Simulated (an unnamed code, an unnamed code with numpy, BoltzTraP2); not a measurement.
## GaAs: Seebeck coefficient, 300 K against p-type doping, fitted and tested on a withheld row

System: GaAs, 1 Ga and 1 As in the cell, space group F-43m. Cell as run: a = 3.998, b = 3.998, c = 3.998 Å, angles 60.0, 60.0, 60.0°, 2 atoms. From the study “Carriers in GaAs”.

Method: DFT PBEsol, scalar-relativistic, plane waves, PAW (unnamed code). Settings shared by all rows: cutoff 420 eV, Gaussian occupations. The valence top is 3-fold degenerate, so holes have several branches whose masses depend on direction. Spin–orbit coupling, left out here, would split a branch off, which lowers the hole density of states and the p-type Seebeck coefficient. Semilocal functionals usually give gaps that are too small, and light masses that are too light along with them. Spin–orbit coupling is left out, which can shift and split bands of the heavier elements.

Boltzmann transport in rigid bands with a constant relaxation time, without phonon drag. Mean of the diagonal.

Computed values, one withheld:

```tsv
p-type doping (cm⁻³)	Seebeck coefficient, 300 K (μV/K)
1.000e17	735.8
1.000e18	?
3.000e18	443.7
1.000e19	341.3
3.000e19	249.8
1.000e20	152.9
3.000e20	76.3
1.000e21	36.7
```

**Question.** Fit the rows given and predict the Seebeck coefficient, 300 K at p-type doping = 1.000e18 cm⁻³.

**Law.** For a non-degenerate semiconductor the Seebeck coefficient moves by (k/e) ln 10 = 198 μV/K for each decade of carriers, a straight line in log10 n. Only rows with |S| over 200 μV/K (a picked bound, near the onset of degeneracy) and past any maximum of |S| are used. In symbols, S = c0 + c1 log10 n, with Seebeck coefficient, 300 K in μV/K.

**Fit.** Least squares on 4 rows: the means are 18.4885 for log10 n and 442.65 for the value; the sums about the means are Sxx = 3.45453 and Sxy = -678.839. So c1 = Sxy/Sxx = -196.507 and c0 = 442.65 − c1 × 18.4885 = 4075.77.

```tsv
p-type doping (cm⁻³)	log10 n	computed	fit	computed − fit
1.000e17	17	735.8	735.15	0.65
3.000e18	18.477	443.7	444.91	-1.21
1.000e19	19	341.3	342.14	-0.84
3.000e19	19.477	249.8	248.40	1.40
```

The slope is -197 μV/K a decade, 99 % of the non-degenerate 198.

**Prediction.** At p-type doping = 1.000e18 cm⁻³, log10 n = 18, so the law predicts 538.64 μV/K. The computed value is 538.0 μV/K, 0.64 below the prediction (0.1 % of it). The row lies between fitted rows, so this is an interpolation. The miss is smaller than the rms residual of the fit, 1.07.

Measured cost of this study's runs, whether or not they are used above (unnamed code, PBEsol, GaAs, 2 atoms, cutoff 420 eV), all on 4 threads of Intel Xeon Platinum 8488C (Sapphire Rapids), shared host:

| run | k-mesh | dense mesh | runs | wall time |
| --- | --- | --- | --- | --- |
| SCF | 6×6×6 | – | 1 | 2 s |
| SCF | 12×12×12 | – | 1 | 1.9 s |
| SCF, dense-mesh levels and bands, from a saved state | 12×12×12 | 20×20×20 | 1 | 5.3 s |
| SCF and states at listed k-points, from a saved state | 12×12×12 | – | 3 | 2 to 4.4 s each |

[Launcher and loader lines and one remark on files are left out of these logs.]

[Logs are printed without paths, hosts, clocks, repeated set-up lines and the standing remarks that a program may print on its own settings, such as how far it seeks lower states.]

[Hosts, paths, dates, database ids (printed as entryN), source tags and the programs' standing remarks are cut or masked in the printed files.]
